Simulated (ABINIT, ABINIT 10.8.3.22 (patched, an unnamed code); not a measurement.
# AlAs (F-43m): G0W0 on several meshes in ABINIT

Aim: the GW shift of AlAs (F-43m) against the k mesh.

Program: ABINIT 10.8.3.22 (patched build). Level of theory: LDA and many-body steps on it, plane waves. Results are calculated unless marked as measured.

## 1. Set-up

Symmetry: F-43m, No. 216, cubic system. Conventional cell: a = 5.661 Å, b = 5.661 Å, c = 5.661 Å, α = 90.00°, β = 90.00°, γ = 90.00°. Nearest to Al lie 4 As at 2.45 Å. Nearest to As lie 4 Al at 2.45 Å. Farther neighbours are not listed.

The cell and positions come from the Crystallography Open Database and are kept as given unless a step says otherwise.

## 2. Empty states on the mesh, 4×4×4 mesh, 90 bands

This step: ABINIT 10.8.3.22 (patched build); DFT, LDA, plane waves, norm-conserving pseudopotentials.

The sums over transitions need many empty states on a uniform mesh; this step solves for them.

File run.abi:

```
acell 3*1.0 Angstrom
rprim 
  0.000000000000 2.830400000000 2.830400000000
  2.830400000000 0.000000000000 2.830400000000
  2.830400000000 2.830400000000 -0.000000000000
ntypat 2
znucl 13 33
natom 2
typat 1 2
xred 
  0.000000000000 0.000000000000 0.000000000000
  0.250000000000 0.250000000000 0.250000000000
pp_dirpath "pseudos"
pseudos "Al.upf, As.upf"
ecut 34
ngkpt 4 4 4
nshiftk 1
shiftk 0 0 0
kptopt 1
chksymbreak 0
iscf -2
irdden 1
istwfk *1
nband 90
nbdbuf 8
tolwfr 1e-09
nstep 60
prtvol 0
indata_prefix "in"
outdata_prefix "out"
tmpdata_prefix "tmp"
```

Launch:

```console
> abinit run.abi > log
```

Numbers of over 12 decimals in the logs are rounded to 6 here.

Output:

```text
.Version 10.8.3.22 of ABINIT. v10.8.2 released Aug 2026.

 Symmetries : space group F-4 3 m (#216); Bravais cF (face-center cubic)
[... echo of the input left out ...]
== DATASET  1 ==================================================================
-   mpi_nproc: 1, omp_nthreads: -1 (-1 if OMP is not activated)

--- !DatasetInfo
iteration_state: {dtset: 1, }
dimensions: {natom: 2, nkpt: 8, mband: 90, nsppol: 1, nspinor: 1, nspden: 1, mpw: 2914, }
cutoff_energies: {ecut:  34.0, pawecutdg:  -1.0, }
[...]
2.61986    2.75124    2.75124    2.75124    2.75196    2.75196    2.90838    2.90838
   2.90838    2.98024    2.98024    2.98024    2.99050    2.99050    3.04423    3.04423
   3.04426    3.06113
 prteigrs : prtvol=0 or 1, do not print more k-points.

== END DATASET(S) ==============================================================
================================================================================

 -outvars: echo values of variables after computation  --------
            nband          90
             nkpt           8
          spgroup         216
 [... the other variables as echoed above ...]

 Calculation completed.
```

It took 38 s on 1 MPI rank of Arm Neoverse V2, shared host; peak memory 0.09 GiB.

Numbers from this step:

```
gap                                                           : 1.351 eV
k of the valence top                                          : 0, 0, 0
k of the conduction bottom                                    : 0.5, 0.5, 0
least direct gap                                              : 1.835 eV
k points computed                                             : 8
lowest point of the top converged band, above the valence top : 70.1548 eV
```

On this mesh the gap is 1.351 eV.

The density comes from a self-consistent run that is not shown.

## 3. Screening, 4×4×4 mesh, 39 bands, screening to 114.3 eV

The RPA dielectric matrix is built and inverted for each q.

This step: RPA screening on LDA, plane waves, norm-conserving pseudopotentials.

Changes to run.abi since step 2:

```diff
@@ -20,10 +20,11 @@
 chksymbreak 0
-iscf -2
-irdden 1
 istwfk *1
-nband 90
-nbdbuf 8
-tolwfr 1e-09
-nstep 60
-prtvol 0
+occopt 1
+irdwfk 1
+optdriver 3
+nband 39
+ecuteps 4.2
+inclvkb 2
+awtr 1
+symchi 1
 indata_prefix "in"
```

Launch:

```console
> abinit run.abi > log
```

Output:

```text
.Version 10.8.3.22 of ABINIT. v10.8.2 released Aug 2026.

 Symmetries : space group F-4 3 m (#216); Bravais cF (face-center cubic)
[... echo of the input left out ...]
== DATASET  1 ==================================================================
-   mpi_nproc: 1, omp_nthreads: -1 (-1 if OMP is not activated)

--- !DatasetInfo
iteration_state: {dtset: 1, }
dimensions: {natom: 2, nkpt: 8, mband: 39, nsppol: 1, nspinor: 1, nspden: 1, mpw: 2914, }
cutoff_energies: {ecut:  34.0, pawecutdg:  -1.0, }
electrons: {nelect:   1.80000000E+01, charge:   0.00000000E+00, occopt:   1.00000000E+00, tsmear:   1.00000000E-02, }

 SCREENING: Calculation of the susceptibility and dielectric matrices

 Based on a program developped by R.W. Godby, V. Olevano, G. Onida, and L. Reining.
 Incorporated in ABINIT by V. Olevano, G.-M. Rignanese, and M. Torrent.
.Using double precision arithmetic ; gwpc =  8

[... cell and pseudopotentials left out ...]
--------------------------------------------------------------------------------

 ==== K-mesh for the wavefunctions ====
 Number of points in the irreducible wedge :     8
[... list of points left out ...]
 Together with 24 symmetry operations and time-reversal symmetry
 yields    64 points in the full Brillouin Zone.

 ==== Q-mesh for the screening function ====
 Number of points in the irreducible wedge :     8
[... list of points left out ...]
 Together with 24 symmetry operations and time-reversal symmetry
 yields    64 points in the full Brillouin Zone.

 setmesh: FFT mesh size selected  =    27x   27x   27
          total number of points  =        19683

 vcoul_init : cutoff-mode = AUXILIARY_FUNCTION
 q-points for optical limit:   1
     1)      0.000010    0.000020    0.000030

- screening: taking advantage of time-reversal symmetry
- Maximum band index for partially occupied states nbvw = 9
- Remaining bands to be divided among processors   nbcw = 30
- Number of bands treated by each node ~30

 Number of electrons calculated from density =   18.0000; Expected =   18.0000
 average of density, n =  0.058817
 r_s =    1.5952
 omega_plasma =   23.3941 [eV]

 calculating chi0 at frequencies [eV] :
  1    0.000000E+00    0.000000E+00
  2    0.000000E+00    2.339413E+01

--------------------------------------------------------------------------------
  q-point number  1        q = ( 0.000000, 0.000000, 0.000000) [r.l.u.]
--------------------------------------------------------------------------------
[... chi0 elements left out ...]
 For q-point:  0.000010 0.000020 0.000030
  dielectric constant =  15.6257
  dielectric constant without local fields =  17.5351

  Average fulfillment of the sum rule on Im[epsilon] for q-point    1 :     37.81  [%]
[... wings left out ...]
  q-point number  2        q = ( 0.250000, 0.000000, 0.000000) [r.l.u.]
--------------------------------------------------------------------------------
[... chi0 elements left out ...]
  Average fulfillment of the sum rule on Im[epsilon] for q-point    2 :     48.57  [%]

 [... 6 further q-points ...]
```

Wall time 13 s (1 MPI rank); peak memory 0.17 GiB.

Numbers from this step:

```
ε∞ with local fields, on this mesh, along the program's q direction : 15.63
the same without local fields                                       : 17.54
plasma frequency                                                    : 23.39 eV
plane waves in the screening matrix                                 : 137
```

Local fields lower ε∞ by 11 %. On a Γ-centred mesh this coarse the value itself is usually too large, while a short band sum pulls it down.

## 4. 4×4×4

The self-energy is evaluated for the states that the input lists, and the levels follow from it, in one-shot runs by the linearised quasiparticle equation.

This step: G0W0 on LDA, plane waves, norm-conserving pseudopotentials.

Changes to run.abi since step 3:

```diff
@@ -23,8 +23,17 @@
 irdwfk 1
-optdriver 3
+optdriver 4
 nband 39
+gwcalctyp 0
+ecutsigx 34
+symsigma 1
+nkptgw 2
+kptgw 
+  0.0000000000 0.0000000000 0.0000000000
+  0.5000000000 0.5000000000 0.0000000000
+bdgw 
+  7 13
+  8 11
 ecuteps 4.2
-inclvkb 2
-awtr 1
-symchi 1
+irdscr 1
+ppmodel 1
 indata_prefix "in"
```

Launch:

```console
> abinit run.abi > log
```

Output:

```text
.Version 10.8.3.22 of ABINIT. v10.8.2 released Aug 2026.

 Symmetries : space group F-4 3 m (#216); Bravais cF (face-center cubic)
[... echo of the input left out ...]
== DATASET  1 ==================================================================
-   mpi_nproc: 1, omp_nthreads: -1 (-1 if OMP is not activated)

--- !DatasetInfo
iteration_state: {dtset: 1, }
dimensions: {natom: 2, nkpt: 8, mband: 39, nsppol: 1, nspinor: 1, nspden: 1, mpw: 2914, }
cutoff_energies: {ecut:  34.0, pawecutdg:  -1.0, }
electrons: {nelect:   1.80000000E+01, charge:   0.00000000E+00, occopt:   1.00000000E+00, tsmear:   1.00000000E-02, }

 SIGMA: Calculation of the GW corrections

 Based on a program developped by R.W. Godby, V. Olevano, G. Onida, and L. Reining.
 Incorporated in ABINIT by V. Olevano, G.-M. Rignanese, and M. Torrent.
.Using double precision arithmetic ; gwpc =  8

[... cell and pseudopotentials left out ...]
--------------------------------------------------------------------------------

 ==== K-mesh for the wavefunctions ====
 Number of points in the irreducible wedge :     8
[... list of points left out ...]
 Together with 24 symmetry operations and time-reversal symmetry
 yields    64 points in the full Brillouin Zone.

 ==== Q-mesh for screening function ====
 Number of points in the irreducible wedge :     8
[... list of points left out ...]
 Together with 24 symmetry operations and time-reversal symmetry
 yields    64 points in the full Brillouin Zone.

 vcoul_init : cutoff-mode = AUXILIARY_FUNCTION
 q-points for optical limit:   1
     1)      0.000010    0.000020    0.000030
 setmesh: FFT mesh size selected  =    40x   40x   40
          total number of points  =        64000

 Number of electrons calculated from density =   18.0000; Expected =   18.0000
 average of density, n =  0.058817
 r_s =    1.5952
 omega_plasma =   23.3941 [eV]

 === KS Band Gaps ===
  >>>> For spin  1
   Minimum direct gap =   1.8347 [eV], located at k-point      :   0.0000  0.0000  0.0000
   Fundamental gap    =   1.3509 [eV], Top of valence bands at :   0.0000  0.0000  0.0000
                                       Bottom of conduction at :   0.5000  0.5000  0.0000
 SIGMA fundamental parameters:
 PLASMON POLE MODEL  1
 number of plane-waves for SigmaX                 2891
 number of plane-waves for SigmaC and W            137
 number of plane-waves for wavefunctions          2891
 number of bands                                    39
 number of independent spin polarizations            1
 number of spinorial components                      1
 number of k-points in IBZ                           8
 number of q-points in IBZ                           8
 number of symmetry operations                      24
 number of k-points in BZ                           64
 number of q-points in BZ                           64
 number of frequencies for dSigma/dE                 9
 frequency step for dSigma/dE [eV]                0.25
 number of omega for Sigma on real axis              0
 max omega for Sigma on real axis  [eV]           0.00
 zcut for avoiding poles [eV]                     0.10

 EPSILON^-1 parameters (SCR file):
 dimension of the eps^-1 matrix on file            137
 dimension of the eps^-1 matrix used               137
 number of plane-waves for wavefunctions          2891
 number of bands                                    39
 number of q-points in IBZ                           8
 number of frequencies                               2
 number of real frequencies                          1
 number of imag frequencies                          1

 matrix elements of self-energy operator (all in [eV])

 Perturbative Calculation

--- !SelfEnergy_ee
iteration_state: {dtset: 1, }
kpoint     : [   0.000,    0.000,    0.000, ]
spin       : 1
KS_gap     :    1.835
QP_gap     :    2.882
Delta_QP_KS:    1.048
data: !SigmaeeData |
     Band     E0 <VxcDFT>   SigX SigC(E0)      Z dSigC/dE  Sig(E)    E-E0       E
        7   3.709 -12.770 -15.317   1.955   0.785  -0.274 -13.235  -0.464   3.244
        8   3.709 -12.770 -15.317   1.955   0.785  -0.274 -13.235  -0.464   3.244
        9   3.709 -12.770 -15.317   1.955   0.785  -0.274 -13.235  -0.464   3.244
       10   5.544 -11.842  -7.656  -3.450   0.792  -0.263 -11.259   0.583   6.127
       11   7.973  -9.499  -4.835  -3.984   0.785  -0.274  -8.965   0.534   8.507
       12   7.973  -9.499  -4.835  -3.984   0.785  -0.274  -8.965   0.534   8.507
       13   7.973  -9.499  -4.835  -3.984   0.785  -0.274  -8.965   0.534   8.507

--- !SelfEnergy_ee
iteration_state: {dtset: 1, }
kpoint     : [   0.500,    0.500,    0.000, ]
spin       : 1
KS_gap     :    3.523
QP_gap     :    4.501
Delta_QP_KS:    0.978
data: !SigmaeeData |
     Band     E0 <VxcDFT>   SigX SigC(E0)      Z dSigC/dE  Sig(E)    E-E0       E
        8   1.536 -11.442 -14.619   2.413   0.770  -0.298 -12.031  -0.589   0.947
        9   1.536 -11.442 -14.619   2.413   0.770  -0.298 -12.031  -0.589   0.947
       10   5.060  -8.534  -4.576  -3.472   0.801  -0.248  -8.145   0.389   5.449
       11   5.922  -9.156  -5.076  -3.452   0.798  -0.252  -8.655   0.501   6.423

== END DATASET(S) ==============================================================
================================================================================

 -outvars: echo values of variables after computation  --------
           etotal      0.0000000000E+00
            nband          39
             nkpt           8
          spgroup         216
 [... the other variables as echoed above ...]

 Calculation completed.
```

The job ended after 5.7 s (1 MPI rank; peak memory 0.18 GiB).

Numbers from this step:

```
G0W0 gap on the points computed              : 2.205 eV
starting gap on the mesh                     : 1.351 eV
k of the valence top                         : 0, 0, 0
k of the conduction bottom                   : 0.5, 0.5, 0
Z at the valence top                         : 0.785
Z at the conduction bottom                   : 0.801
least direct G0W0 gap on the computed points : 2.883 eV
```

The gap on the mesh goes from 1.35 eV to 2.20 eV, a correction of +0.85 eV.

## 5. Empty states on the mesh, 2×2×2 mesh, 43 bands

This step: DFT, LDA, plane waves, norm-conserving pseudopotentials.

Changes to run.abi since step 4:

```diff
@@ -15,3 +15,3 @@
 ecut 34
-ngkpt 4 4 4
+ngkpt 2 2 2
 nshiftk 1
@@ -20,20 +20,10 @@
 chksymbreak 0
+iscf -2
+irdden 1
 istwfk *1
-occopt 1
-irdwfk 1
-optdriver 4
-nband 39
-gwcalctyp 0
-ecutsigx 34
-symsigma 1
-nkptgw 2
-kptgw 
-  0.0000000000 0.0000000000 0.0000000000
-  0.5000000000 0.5000000000 0.0000000000
-bdgw 
-  7 13
-  8 11
-ecuteps 4.2
-irdscr 1
-ppmodel 1
+nband 43
+nbdbuf 4
+tolwfr 1e-09
+nstep 60
+prtvol 0
 indata_prefix "in"
```

Launch:

```console
> abinit run.abi > log
```

Output:

```text
.Version 10.8.3.22 of ABINIT. v10.8.2 released Aug 2026.

 Symmetries : space group F-4 3 m (#216); Bravais cF (face-center cubic)
[... echo of the input left out ...]
== DATASET  1 ==================================================================
-   mpi_nproc: 1, omp_nthreads: -1 (-1 if OMP is not activated)

--- !DatasetInfo
iteration_state: {dtset: 1, }
dimensions: {natom: 2, nkpt: 3, mband: 43, nsppol: 1, nspinor: 1, nspden: 1, mpw: 2914, }
cutoff_energies: {ecut:  34.0, pawecutdg:  -1.0, }
[...]
1.07847    1.08481    1.08481    1.08481    1.15177    1.15177    1.15177    1.44122
   1.46708    1.46708    1.46708    1.53602    1.53602    1.61876    1.61876    1.61876
   1.63259    1.63268    1.63986
 prteigrs : prtvol=0 or 1, do not print more k-points.

== END DATASET(S) ==============================================================
================================================================================

 -outvars: echo values of variables after computation  --------
            nband          43
             nkpt           3
          spgroup         216
 [... the other variables as echoed above ...]

 Calculation completed.
```

The job ended after 9.1 s (1 MPI rank; peak memory 0.06 GiB).

Numbers from this step:

```
gap                                                           : 1.351 eV
k of the valence top                                          : 0, 0, 0
k of the conduction bottom                                    : 0.5, 0.5, 0
least direct gap                                              : 1.835 eV
k points computed                                             : 3
lowest point of the top converged band, above the valence top : 35.02 eV
```

On this mesh the gap is 1.351 eV.

## 6. Screening, 2×2×2 mesh, 39 bands, screening to 114.3 eV

This step: RPA screening on LDA, plane waves, norm-conserving pseudopotentials.

Changes to run.abi since step 5:

```diff
@@ -20,10 +20,11 @@
 chksymbreak 0
-iscf -2
-irdden 1
 istwfk *1
-nband 43
-nbdbuf 4
-tolwfr 1e-09
-nstep 60
-prtvol 0
+occopt 1
+irdwfk 1
+optdriver 3
+nband 39
+ecuteps 4.2
+inclvkb 2
+awtr 1
+symchi 1
 indata_prefix "in"
```

Launch:

```console
> abinit run.abi > log
```

Output:

```text
.Version 10.8.3.22 of ABINIT. v10.8.2 released Aug 2026.

 Symmetries : space group F-4 3 m (#216); Bravais cF (face-center cubic)
[... echo of the input left out ...]
== DATASET  1 ==================================================================
-   mpi_nproc: 1, omp_nthreads: -1 (-1 if OMP is not activated)

--- !DatasetInfo
iteration_state: {dtset: 1, }
dimensions: {natom: 2, nkpt: 3, mband: 39, nsppol: 1, nspinor: 1, nspden: 1, mpw: 2914, }
cutoff_energies: {ecut:  34.0, pawecutdg:  -1.0, }
electrons: {nelect:   1.80000000E+01, charge:   0.00000000E+00, occopt:   1.00000000E+00, tsmear:   1.00000000E-02, }

 SCREENING: Calculation of the susceptibility and dielectric matrices

 Based on a program developped by R.W. Godby, V. Olevano, G. Onida, and L. Reining.
 Incorporated in ABINIT by V. Olevano, G.-M. Rignanese, and M. Torrent.
.Using double precision arithmetic ; gwpc =  8

[... cell and pseudopotentials left out ...]
--------------------------------------------------------------------------------

 ==== K-mesh for the wavefunctions ====
 Number of points in the irreducible wedge :     3
[... list of points left out ...]
 Together with 24 symmetry operations and time-reversal symmetry
 yields     8 points in the full Brillouin Zone.

 ==== Q-mesh for the screening function ====
 Number of points in the irreducible wedge :     3
[... list of points left out ...]
 Together with 24 symmetry operations and time-reversal symmetry
 yields     8 points in the full Brillouin Zone.

 setmesh: FFT mesh size selected  =    27x   27x   27
          total number of points  =        19683

 vcoul_init : cutoff-mode = AUXILIARY_FUNCTION
 q-points for optical limit:   1
     1)      0.000010    0.000020    0.000030

- screening: taking advantage of time-reversal symmetry
- Maximum band index for partially occupied states nbvw = 9
- Remaining bands to be divided among processors   nbcw = 30
- Number of bands treated by each node ~30

 Number of electrons calculated from density =   18.0000; Expected =   18.0000
 average of density, n =  0.058817
 r_s =    1.5952
 omega_plasma =   23.3941 [eV]

 calculating chi0 at frequencies [eV] :
  1    0.000000E+00    0.000000E+00
  2    0.000000E+00    2.339413E+01

--------------------------------------------------------------------------------
  q-point number  1        q = ( 0.000000, 0.000000, 0.000000) [r.l.u.]
--------------------------------------------------------------------------------
[... chi0 elements left out ...]
 For q-point:  0.000010 0.000020 0.000030
  dielectric constant =  41.8865
  dielectric constant without local fields =  49.9298

  Average fulfillment of the sum rule on Im[epsilon] for q-point    1 :     36.38  [%]
[... wings left out ...]
  q-point number  2        q = ( 0.500000, 0.000000, 0.000000) [r.l.u.]
--------------------------------------------------------------------------------
[... chi0 elements left out ...]
  Average fulfillment of the sum rule on Im[epsilon] for q-point    2 :     43.23  [%]

 [... 1 further q-points ...]
```

Elapsed: 2.6 s, on 1 MPI rank; peak memory 0.1 GiB.

Numbers from this step:

- ε∞ with local fields, on this mesh, along the program's q direction: 41.89
- the same without local fields: 49.93
- plasma frequency: 23.39 eV
- plane waves in the screening matrix: 137

(Part 1 of 2 ends here.)

[Paths, hosts, dates, memory and timing lines, banners, echoed tables and standing remarks are left out of the program output.]

[Logs are printed without paths, hosts, clocks, repeated set-up lines and the standing remarks that a program may print on its own settings, such as how far it seeks lower states.]

[Runs of the session that timed out or met a known fault of the program may be left out.]

[Hosts, paths, dates, database ids (printed as entryN), source tags and the programs' standing remarks are cut or masked in the printed files.]

[G0W0 gaps are taken among the corrected bands and points alone; a level outside them can change the order at an edge.]

[Where the unnamed code stands beside ABINIT at settings called matched, ABINIT's density can come from a denser mesh and the files from another edition; pairs whose starting gaps differed by over 0.03 eV were left out, so agreement reads better than it is.]
